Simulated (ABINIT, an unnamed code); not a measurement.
An input for ABINIT 10.8.3.22 (patched build) (AlGaN2 (P3m1)):

```
acell 3*1.0 Angstrom
rprim 
  3.145282644058 -0.000000000015 0.000000000000
  -1.572641322016 2.723894671844 0.000000000000
  0.000000000000 0.000000000000 5.096893730000
ntypat 3
znucl 13 31 7
natom 4
typat 1 2 3 3
xred 
  0.000000000000 0.000000000000 0.999263770000
  0.666666666667 0.333333333333 0.497174210000
  0.666666666667 0.333333333333 0.111803640000
  0.000000000000 0.000000000000 0.628158390000
pp_dirpath "pseudos"
pseudos "Al.upf, Ga.upf, N.upf"
ecut 36
ngkpt 6 6 4
nshiftk 1
shiftk 0 0 0
kptopt 1
chksymbreak 0
istwfk *1
occopt 1
irdwfk 1
optdriver 3
nband 41
ecuteps 4.2
inclvkb 2
awtr 1
symchi 1
indata_prefix "in"
outdata_prefix "out"
tmpdata_prefix "tmp"
```

```sh
abinit run.abi > log
```

Q: How long will it take on 1 MPI rank of Arm Neoverse N1, shared host, and how much memory?

It took 4.8 min; on shared hardware allow 2.4 min to 9.5 min. Peak host memory was 0.44 GiB.

[Paths, hosts, dates, memory and timing lines, banners, echoed tables and standing remarks are left out of the program output.]

[Logs are printed without paths, hosts, clocks, repeated set-up lines and the standing remarks that a program may print on its own settings, such as how far it seeks lower states.]

[Runs of the session that timed out or met a known fault of the program may be left out.]

[Hosts, paths, dates, database ids (printed as entryN), source tags and the programs' standing remarks are cut or masked in the printed files.]

[G0W0 gaps are taken among the corrected bands and points alone; a level outside them can change the order at an edge.]

[Where the unnamed code stands beside ABINIT at settings called matched, ABINIT's density can come from a denser mesh and the files from another edition; pairs whose starting gaps differed by over 0.03 eV were left out, so agreement reads better than it is.]
